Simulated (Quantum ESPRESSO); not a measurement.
## Magnetic state of Ba3Cr2O8 from several starts

A self-consistent run ends on one state, which hangs on the start. Several orders of Ba3Cr2O8 are started in Quantum ESPRESSO and their energies compared.

Program: Quantum ESPRESSO 7.5. Level of theory: PBE with U = 3.5 eV on Cr d (ortho-atomic projectors); plane waves with GBRV 1.5 PBE potentials, no spin-orbit coupling. Results are calculated unless marked as measured.

### Step 1. The structure

The structure is trigonal, space group R-3m (No. 166). The conventional cell has a = 5.745 Å, b = 5.745 Å, c = 21.388 Å, α = 90.00°, β = 90.00°, γ = 120.00°. Ba has 12 O at 2.76 to 3.32 Å nearest. Nearest to Ba lie 10 O at 2.63 to 2.93 Å. Nearest to Cr lie 4 O at 1.68 to 1.71 Å. Nearest to O lie 1 Cr at 1.71 Å and 4 Ba at 2.76 to 2.93 Å. Nearest to O lie 1 Cr at 1.68 Å and 4 Ba at 2.63 to 3.32 Å. Farther neighbours and most contacts between anions are not listed.

Coordinates:

```cif
data_structure
_symmetry_space_group_name_H-M 'R-3m:H'
_symmetry_Int_Tables_number 166
_cell_length_a 5.7450
_cell_length_b 5.7450
_cell_length_c 21.3883
_cell_angle_alpha 90.000
_cell_angle_beta 90.000
_cell_angle_gamma 120.000
_cell_volume 611.35
loop_
_atom_site_label
_atom_site_type_symbol
_atom_site_symmetry_multiplicity
_atom_site_Wyckoff_symbol
_atom_site_fract_x
_atom_site_fract_y
_atom_site_fract_z
_atom_site_occupancy
Ba1 Ba 3 a 0.00000 0.00000 0.00000 1
Ba2 Ba 6 c 0.00000 0.00000 0.20592 1
Cr1 Cr 6 c 0.33333 0.66667 0.07371 1
O1 O 18 h 0.49499 0.50501 0.23204 1
O2 O 6 c 0.00000 0.00000 0.32872 1
```

The cell comes from the Crystallography Open Database.

### Step 2. Run 1, typed as ferro ++

The signs are those of the starting moments on the seeded atoms, the atoms that are given a moment.

pw.in

```
&CONTROL
  calculation = 'scf'
  prefix = 'pwscf'
  outdir = './tmp'
  pseudo_dir = './pseudo'
  disk_io = 'nowf'
  tprnfor = .true.
  tstress = .true.
/
&SYSTEM
  ibrav = 0
  celldm(1) = 8
  nat = 13
  ntyp = 3
  ecutwfc = 40
  ecutrho = 280
  nbnd = 72
  occupations = 'smearing'
  smearing = 'fd'
  degauss = 0.00367493
  nspin = 2
  starting_magnetization(1) = 0
  starting_magnetization(2) = 0.2143
  starting_magnetization(3) = 0
/
&ELECTRONS
  conv_thr = 2.6d-08
  electron_maxstep = 150
  mixing_beta = 0.3
/
ATOMIC_SPECIES
Ba    137.3270 ba_pbe_v1.uspp.F.UPF
Cr     51.9961 cr_pbe_v1.5.uspp.F.UPF
O      15.9990 o_pbe_v1.2.uspp.F.UPF
CELL_PARAMETERS alat
   0.6785297866234    0.3917493549491    1.6840845529643
  -0.6785297866234    0.3917493549491    1.6840845529643
   0.0000000000000   -0.7834987099218    1.6840845529643
ATOMIC_POSITIONS crystal
Ba      0.0000000000    0.0000000000    0.0000000000
Ba      0.2059240000    0.2059240000    0.2059240000
Ba      0.7940760000    0.7940760000    0.7940760000
Cr      0.4070420000    0.4070420000    0.4070420000
Cr      0.5929580000    0.5929580000    0.5929580000
O       0.7270300000    0.2420700000    0.7270300000
O       0.7270300000    0.7270300000    0.2420700000
O       0.2420700000    0.7270300000    0.7270300000
O       0.2729700000    0.7579300000    0.2729700000
O       0.7579300000    0.2729700000    0.2729700000
O       0.2729700000    0.2729700000    0.7579300000
O       0.3287200000    0.3287200000    0.3287200000
O       0.6712800000    0.6712800000    0.6712800000
K_POINTS automatic
6 6 6 0 0 0
HUBBARD {ortho-atomic}
U Cr-3d 3.5000
```

The run is started by

```
$ OMP_NUM_THREADS=1 mpirun -n 4 pw.x -nk 4 -in pw.in > pw.out
```

The log of the run:

```text
Program PWSCF v.7.5 starts

     Message from routine setup:
     using ibrav=0 with symmetry is DISCOURAGED, use correct ibrav instead

     K-points division:     npool     =       4
     Subspace diagonalization in iterative solution of the eigenvalue problem:

     G-vector sticks info
     --------------------
     sticks:   dense  smooth     PW     G-vecs:    dense   smooth      PW
     Sum        3337    1899    569               108629    46849    7607

     Using Slab Decomposition

     bravais-lattice index     =            0
     lattice parameter (alat)  =       8.0000  a.u.
     unit-cell volume          =    1375.1888 (a.u.)^3
     number of atoms/cell      =           13
     number of atomic types    =            3
     number of electrons       =       106.00
     number of Kohn-Sham states=           72
     kinetic-energy cutoff     =      40.0000  Ry
     charge density cutoff     =     280.0000  Ry
     scf convergence threshold =      2.6E-08
     mixing beta               =       0.3000
     number of iterations used =            8  plain     mixing
     Exchange-correlation= SLA  PW   PBE  PBE
                           (   1   4   3   4   0   0   0)
     Hubbard projectors: ortho-atomic
     Hubbard parameters of DFT+U (Dudarev formulation) in eV:
     U(Cr-3d) =  3.5000

     Internal variables: lda_plus_u =T, lda_plus_u_kind = 0

     Internal variables: orbital_resolved =F, hub_pot_fix =F, apply_U = F

     celldm(1)=   8.000000  celldm(2)=   0.000000  celldm(3)=   0.000000
     celldm(4)=   0.000000  celldm(5)=   0.000000  celldm(6)=   0.000000

     crystal axes: (cart. coord. in units of alat)
               a(1) = (   0.678530   0.391749   1.684085 )
               a(2) = (  -0.678530   0.391749   1.684085 )
               a(3) = (   0.000000  -0.783499   1.684085 )

     reciprocal axes: (cart. coord. in units 2 pi/alat)
               b(1) = (  0.736887  0.425442  0.197931 )
               b(2) = ( -0.736887  0.425442  0.197931 )
               b(3) = (  0.000000 -0.850884  0.197931 )

     PseudoPot. # 1 for Ba read from file:
     ba_pbe_v1.uspp.F.UPF
     Pseudo is Ultrasoft + core correction, Zval = 10.0
     Generated by new atomic code, or converted to UPF format
     Using radial grid of  907 points,  7 beta functions with:
                l(1) =   0
                l(2) =   0
                l(3) =   1
                l(4) =   1
                l(5) =   2
                l(6) =   2
                l(7) =   3
     Q(r) pseudized with  6 coefficients,  rinner =    1.700   1.700   1.700
                                                       1.700   1.700   1.700
                                                       1.700

     PseudoPot. # 2 for Cr read from file:
     cr_pbe_v1.5.uspp.F.UPF
     Pseudo is Ultrasoft + core correction, Zval = 14.0
     Generated by new atomic code, or converted to UPF format
     Using radial grid of  857 points,  6 beta functions with:
                l(1) =   0
                l(2) =   0
                l(3) =   1
                l(4) =   1
                l(5) =   2
                l(6) =   2
     Q(r) pseudized with  8 coefficients,  rinner =    0.950   0.950   0.950
                                                       0.950   0.950

     PseudoPot. # 3 for O  read from file:
     o_pbe_v1.2.uspp.F.UPF
     Pseudo is Ultrasoft + core correction, Zval =  6.0
     Generated by new atomic code, or converted to UPF format
     Using radial grid of  737 points,  5 beta functions with:
                l(1) =   0
                l(2) =   0
                l(3) =   1
                l(4) =   1
                l(5) =   2
     Q(r) pseudized with  8 coefficients,  rinner =    0.900   0.900   0.900
                                                       0.900   0.900

     atomic species   valence    mass     pseudopotential
     Ba               10.00   137.32700     Ba( 1.00)
     Cr               14.00    51.99610     Cr( 1.00)
     O                 6.00    15.99900     O ( 1.00)

     Starting magnetic structure
     atomic species   magnetization
     Ba              0.000
     Cr              0.214
     O               0.000

     12 Sym. Ops., with inversion, found

   Cartesian axes

     site n.     atom                  positions (alat units)
         1        Ba     tau(   1) = (   0.0000000   0.0000000   0.0000000  )
         2        Ba     tau(   2) = (   0.0000000  -0.0000000   1.0403803  )
         3        Ba     tau(   3) = (   0.0000000  -0.0000000   4.0118734  )
         4        Cr     tau(   4) = (  -0.0000000  -0.0000000   2.0564794  )
         5        Cr     tau(   5) = (   0.0000000  -0.0000000   2.9957742  )
         6        O      tau(   6) = (   0.3290598  -0.1899828   2.8564263  )
         7        O      tau(   7) = (   0.0000000   0.3799655   2.8564263  )
         8        O      tau(   8) = (  -0.3290598  -0.1899828   2.8564263  )
         9        O      tau(   9) = (  -0.3290598   0.1899828   2.1958273  )
        10        O      tau(  10) = (   0.3290598   0.1899828   2.1958273  )
        11        O      tau(  11) = (  -0.0000000  -0.3799655   2.1958273  )
        12        O      tau(  12) = (  -0.0000000  -0.0000000   1.6607768  )
        13        O      tau(  13) = (   0.0000000  -0.0000000   3.3914768  )

     number of k points=    32  Fermi-Dirac smearing, width (Ry)=  0.0037
                       cart. coord. in units 2pi/alat
        k(    1) = (   0.0000000   0.0000000   0.0000000), wk =   0.0046296
        k(    2) = (   0.0000000  -0.1418140   0.0329886), wk =   0.0277778
        k(    3) = (   0.0000000  -0.2836281   0.0659772), wk =   0.0277778
        k(    4) = (   0.0000000   0.4254421  -0.0989657), wk =   0.0138889
        k(    5) = (  -0.1228146  -0.0709070   0.0659772), wk =   0.0277778
        [... 27 further k-points ...]

     Dense  grid:   108629 G-vectors     FFT dimensions: (  80,  80,  80)

     Smooth grid:    46849 G-vectors     FFT dimensions: (  60,  60,  60)

     Check: negative core charge=   -0.000003
     Generating pointlists ...
     new r_m :   0.2559 (alat units)  2.0473 (a.u.) for type    1
     new r_m :   0.1632 (alat units)  1.3058 (a.u.) for type    2
     new r_m :   0.1632 (alat units)  1.3058 (a.u.) for type    3

     Initial potential from superposition of free atoms

     starting charge     103.9550, renormalised to     106.0000

     negative rho (up, down):  1.455E-01 1.451E-01

     STARTING HUBBARD OCCUPATIONS:

     =================== HUBBARD OCCUPATIONS ===================
     ------------------------ ATOM    4 ------------------------
     Tr[ns(  4)] (up, down, total) =   3.40000  0.00000  3.40000
     Atomic magnetic moment for atom   4 =   3.40000
     [... lines left out ...]
     ------------------------ ATOM    5 ------------------------
     Tr[ns(  5)] (up, down, total) =   3.40000  0.00000  3.40000
     Atomic magnetic moment for atom   5 =   3.40000
     [... lines left out ...]
     Number of occupied Hubbard levels =    6.8000

     Atomic wfc used for Hubbard projectors are orthogonalized

     Starting wfcs are   91 randomized atomic wfcs

     Self-consistent Calculation

     iteration #  1     ecut=    40.00 Ry     beta= 0.30
     Davidson diagonalization with overlap
     ethr =  1.00E-02,  avg # of iterations =  2.4

     =================== HUBBARD OCCUPATIONS ===================
     ------------------------ ATOM    4 ------------------------
     Tr[ns(  4)] (up, down, total) =   2.27044  0.73341  3.00385
     Atomic magnetic moment for atom   4 =   1.53703
     [... lines left out ...]
     ------------------------ ATOM    5 ------------------------
     Tr[ns(  5)] (up, down, total) =   2.27044  0.73341  3.00385
     Atomic magnetic moment for atom   5 =   1.53703
     [... lines left out ...]
     Number of occupied Hubbard levels =    6.0077

     negative rho (up, down):  1.413E-01 1.424E-01

     total energy              =    -819.83801106 Ry
     estimated scf accuracy    <       3.99473688 Ry

     total magnetization       =     2.00 Bohr mag/cell
     absolute magnetization    =     4.01 Bohr mag/cell

     iteration #  2     ecut=    40.00 Ry     beta= 0.30
     Davidson diagonalization with overlap
     ethr =  3.77E-03,  avg # of iterations =  2.0

     negative rho (up, down):  1.391E-01 1.409E-01

     total energy              =    -820.24527068 Ry
     estimated scf accuracy    <       4.46301912 Ry

     total magnetization       =     2.00 Bohr mag/cell
     absolute magnetization    =     4.44 Bohr mag/cell

     iteration #  3     ecut=    40.00 Ry     beta= 0.30
     Davidson diagonalization with overlap
     ethr =  3.77E-03,  avg # of iterations =  1.5

     negative rho (up, down):  1.359E-01 1.391E-01

     total energy              =    -820.82916790 Ry
     estimated scf accuracy    <       0.34479927 Ry

     total magnetization       =     2.00 Bohr mag/cell
     absolute magnetization    =     3.78 Bohr mag/cell

     [... further iterations left out ...]

     iteration # 12     ecut=    40.00 Ry     beta= 0.30
     Davidson diagonalization with overlap
     ethr =  8.39E-09,  avg # of iterations =  2.0

     negative rho (up, down):  1.309E-01 1.358E-01

     total energy              =    -820.89143804 Ry
     estimated scf accuracy    <       0.00000104 Ry

     total magnetization       =     2.00 Bohr mag/cell
     absolute magnetization    =     3.07 Bohr mag/cell

     iteration # 13     ecut=    40.00 Ry     beta= 0.30
     Davidson diagonalization with overlap
     ethr =  9.81E-10,  avg # of iterations =  2.0

     negative rho (up, down):  1.309E-01 1.358E-01

     total energy              =    -820.89143854 Ry
     estimated scf accuracy    <       0.00000012 Ry

     total magnetization       =     2.00 Bohr mag/cell
     absolute magnetization    =     3.06 Bohr mag/cell

     iteration # 14     ecut=    40.00 Ry     beta= 0.30
     Davidson diagonalization with overlap
     ethr =  1.12E-10,  avg # of iterations =  2.3

     negative rho (up, down):  1.309E-01 1.358E-01

     total energy              =    -820.89143869 Ry
     estimated scf accuracy    <       0.00000004 Ry

     total magnetization       =     2.00 Bohr mag/cell
     absolute magnetization    =     3.06 Bohr mag/cell

     iteration # 15     ecut=    40.00 Ry     beta= 0.30
     Davidson diagonalization with overlap
     ethr =  3.91E-11,  avg # of iterations =  2.4

     negative rho (up, down):  1.309E-01 1.358E-01

     Magnetic moment per site  (integrated on atomic sphere of radius R)
     atom   1 (R=0.256)  charge=  6.2627  magn= -0.0015
     atom   2 (R=0.256)  charge=  6.2730  magn=  0.0017
     atom   3 (R=0.256)  charge=  6.2730  magn=  0.0017
     atom   4 (R=0.163)  charge=  9.8523  magn=  0.9492
     atom   5 (R=0.163)  charge=  9.8523  magn=  0.9492
     atom   6 (R=0.163)  charge=  4.6113  magn= -0.0537
     atom   7 (R=0.163)  charge=  4.6113  magn= -0.0537
     atom   8 (R=0.163)  charge=  4.6113  magn= -0.0537
     atom   9 (R=0.163)  charge=  4.6113  magn= -0.0537
     atom  10 (R=0.163)  charge=  4.6113  magn= -0.0537
     atom  11 (R=0.163)  charge=  4.6113  magn= -0.0537
     atom  12 (R=0.163)  charge=  4.6082  magn= -0.0561
     atom  13 (R=0.163)  charge=  4.6082  magn= -0.0561

     End of self-consistent calculation

     =================== HUBBARD OCCUPATIONS ===================
     ------------------------ ATOM    4 ------------------------
     Tr[ns(  4)] (up, down, total) =   2.70545  1.45722  4.16267
     Atomic magnetic moment for atom   4 =   1.24822
     [... lines left out ...]
     ------------------------ ATOM    5 ------------------------
     Tr[ns(  5)] (up, down, total) =   2.70545  1.45722  4.16267
     Atomic magnetic moment for atom   5 =   1.24822
     [... lines left out ...]
     Number of occupied Hubbard levels =    8.3253

     [... lines left out ...]
     the Fermi energy is     9.2405 ev

!    total energy              =    -820.89143880 Ry
     estimated scf accuracy    <          8.2E-09 Ry
     smearing contrib. (-TS)   =      -0.00557942 Ry
     internal energy E=F+TS    =    -820.88585938 Ry

     The total energy is F=E-TS. E is the sum of the following terms:
     one-electron contribution =    -385.06184148 Ry
     hartree contribution      =     246.33038531 Ry
     xc contribution           =    -186.59104975 Ry
     ewald contribution        =    -496.10873537 Ry
     Hubbard energy            =       0.54538191 Ry

     total magnetization       =     2.00 Bohr mag/cell
     absolute magnetization    =     3.06 Bohr mag/cell

     convergence has been achieved in  15 iterations

     negative rho (up, down):  1.309E-01 1.358E-01

     Forces acting on atoms (cartesian axes, Ry/au):

     atom    1 type  1   force =    -0.00000000   -0.00000000   -0.00000000
     atom    2 type  1   force =    -0.00000000    0.00000000    0.00042619
     atom    3 type  1   force =    -0.00000000    0.00000000   -0.00042619
     atom    4 type  2   force =     0.00000000    0.00000000    0.01934873
     atom    5 type  2   force =     0.00000000   -0.00000000   -0.01934873
     atom    6 type  3   force =     0.00968607   -0.00559225   -0.00462025
     atom    7 type  3   force =     0.00000000    0.01118451   -0.00462025
     atom    8 type  3   force =    -0.00968607   -0.00559225   -0.00462025
     atom    9 type  3   force =    -0.00968607    0.00559225    0.00462025
     atom   10 type  3   force =     0.00968607    0.00559225    0.00462025
     atom   11 type  3   force =     0.00000000   -0.01118451    0.00462025
     atom   12 type  3   force =    -0.00000000    0.00000000   -0.03333445
     atom   13 type  3   force =    -0.00000000    0.00000000    0.03333445

     Total force =     0.062049     Total SCF correction =     0.000146

     Computing stress (Cartesian axis) and pressure

     negative rho (up, down):  1.309E-01 1.358E-01
          total   stress  (Ry/bohr**3)                   (kbar)     P=       39.81
   0.00024263   0.00000000  -0.00000000           35.69        0.00       -0.00
  -0.00000000   0.00024263   0.00000000           -0.00       35.69        0.00
   0.00000000   0.00000000   0.00032661            0.00        0.00       48.05

=------------------------------------------------------------------------------=
   JOB DONE.
=------------------------------------------------------------------------------=
```

Run time: 6.9 min. Hardware: 4 MPI ranks of Arm Neoverse V2, shared host; peak memory 1.8 GiB.

Spin moment in the atom's sphere by atom:

```csv
atom,spin moment in the atom's sphere (μB)
Ba1,-0.002
Ba2,0.002
Ba3,0.002
Cr4,0.949
Cr5,0.949
O6,-0.054
O7,-0.054
O8,-0.054
O9,-0.054
O10,-0.054
O11,-0.054
O12,-0.056
O13,-0.056
```

Numbers from this step:

```yaml
smearing_term_ts: 0.07591 eV
pressure: 3.981 GPa
magnetization: 2 μB
absolute_magnetization: 3.061 μB
final_state: ferromagnetic
```

Spin density in the ac plane of the conventional cell at fractional y = 0.010, with atoms of Ba and Cr and O within 0.2 Å of it.

Values in e/Å³, 24 rows by 16 columns, each cell a mean:
```
 0.0  0.0  0.0  0.0  0.0  0.0  0.0  0.0  0.0  0.0  0.0  0.0  0.0  0.0  0.0  0.0
 0.0  0.0  0.0  0.0  0.0  0.0  0.0  0.0  0.0  0.0  0.0  0.0  0.0  0.0  0.0  0.0
 0.0  0.0  0.0  0.0  0.0  0.0  0.0  0.0  0.0  0.0  0.0  0.0  0.0  0.0  0.0  0.0
 0.0  0.0  0.0  0.0  0.0  0.0  0.0  0.0  0.0  0.0  0.0  0.0  0.0  0.0  0.0  0.0
 0.0  0.0  0.0  0.0  0.0  0.0  0.0  0.0  0.0  0.0  0.0  0.0  0.0  0.0  0.0  0.0
 0.0  0.0  0.0  0.0  0.0  0.0  0.0  0.0 -0.1  0.0  0.0  0.0  0.0  0.0  0.0  0.0
 0.0  0.0  0.0  0.0  0.0  0.0  0.0  0.0  0.0  0.0  0.0  0.0  0.0  0.0  0.0  0.0
-0.1  0.0  0.0  0.0  0.0  0.0  0.0  0.0  0.0  0.0  0.0  0.0  0.0  0.0  0.0  0.0
 0.0  0.0  0.0  0.0  0.0  0.0  0.0  0.0  0.0  0.0  0.0  0.0  0.0  0.0  0.0  0.0
 1.1  0.6  0.1  0.0  0.0  0.0  0.0  0.0  0.0  0.0  0.0  0.0  0.0  0.0  0.2  0.9
 0.2  0.2  0.1  0.0  0.0  0.0  0.0  0.0  0.0  0.0  0.0  0.0  0.0  0.0  0.1  0.2
 0.0  0.0  0.0  0.0  0.0  0.0  0.0  0.0  0.0  0.0  0.0  0.0  0.0  0.0  0.0  0.0
 0.0  0.0  0.0  0.0  0.0  0.0  0.0  0.0  0.0  0.0  0.0  0.0  0.0  0.0  0.0  0.0
 0.4  0.3  0.1  0.0  0.0  0.0  0.0  0.0  0.0  0.0  0.0  0.0  0.0  0.0  0.1  0.3
 0.9  0.6  0.1  0.0  0.0  0.0  0.0  0.0  0.0  0.0  0.0  0.0  0.0  0.0  0.2  0.9
-0.1  0.0  0.0  0.0  0.0  0.0  0.0  0.0  0.0  0.0  0.0  0.0  0.0  0.0  0.0  0.0
-0.1  0.0  0.0  0.0  0.0  0.0  0.0  0.0  0.0  0.0  0.0  0.0  0.0  0.0  0.0  0.0
 0.0  0.0  0.0  0.0  0.0  0.0  0.0  0.0  0.0  0.0  0.0  0.0  0.0  0.0  0.0  0.0
 0.0  0.0  0.0  0.0  0.0  0.0  0.0  0.0 -0.1  0.0  0.0  0.0  0.0  0.0  0.0  0.0
 0.0  0.0  0.0  0.0  0.0  0.0  0.0  0.0  0.0  0.0  0.0  0.0  0.0  0.0  0.0  0.0
 0.0  0.0  0.0  0.0  0.0  0.0  0.0  0.0  0.0  0.0  0.0  0.0  0.0  0.0  0.0  0.0
 0.0  0.0  0.0  0.0  0.0  0.0  0.0  0.0  0.0  0.0  0.0  0.0  0.0  0.0  0.0  0.0
 0.0  0.0  0.0  0.0  0.0  0.0  0.0  0.0  0.0  0.0  0.0  0.0  0.0  0.0  0.0  0.0
 0.0  0.0  0.0  0.0  0.0  0.0  0.0  0.0  0.0  0.0  0.0  0.0  0.0  0.0  0.0  0.0
```
Columns run along a (5.7 Å), rows up along c (21.4 Å), edges of the conventional cell, whose origin can differ from the input's. Atoms in or near the plane, at fractional coordinates: Ba at (0.00, 0.00), Ba at (0.00, 0.21), Ba at (0.00, 0.79), Cr at (0.00, 0.41), Cr at (0.00, 0.59), O at (0.49, 0.23), O at (0.51, 0.77), O at (0.00, 0.33), O at (0.00, 0.67).

Valence density in the ac plane of the conventional cell at fractional y = 0.010, with atoms of Ba and Cr and O within 0.2 Å of it. It is the smooth field of the valence electrons, not physical close to the nuclei.

Ten steps, logarithmic in the rise over the least value, from '0' (0 e/Å³) to '9' (10 e/Å³), each cell a mean:
```
4542000000001355
2212221000122212
0023332101233310
3321110000011123
1553112453211454
4542125887421355
3210012443200023
8741000000000257
7631000000000246
9952210000112369
7633321001233346
0001100000011000
0012210000112110
8744432001234458
9842210000012369
7631000000000247
7631000000000247
3310013554200123
3553125887411354
4542101332101354
2211110000111112
0012321101233210
3221110000011123
2553100000001454
```
Columns run along a (5.7 Å), rows up along c (21.4 Å), edges of the conventional cell, whose origin can differ from the input's. Atoms in or near the plane, at fractional coordinates: Ba at (0.00, 0.00), Ba at (0.00, 0.21), Ba at (0.00, 0.79), Cr at (0.00, 0.41), Cr at (0.00, 0.59), O at (0.49, 0.23), O at (0.51, 0.77), O at (0.00, 0.33), O at (0.00, 0.67).

(Part 1 of 2 ends here.)

[Logs and program files are shortened in this print: banners, set-up blocks, solver, clock and traceback lines can be left out without a mark of their own.]

[Logs are printed without paths, hosts, clocks, repeated set-up lines and the standing remarks that a program may print on its own settings, such as how far it seeks lower states.]

[Hosts, paths, dates, database ids (printed as entryN), source tags and the programs' standing remarks are cut or masked in the printed files.]

[Where a cell is said to come from a database of computed structures, the database is the Materials Project.]
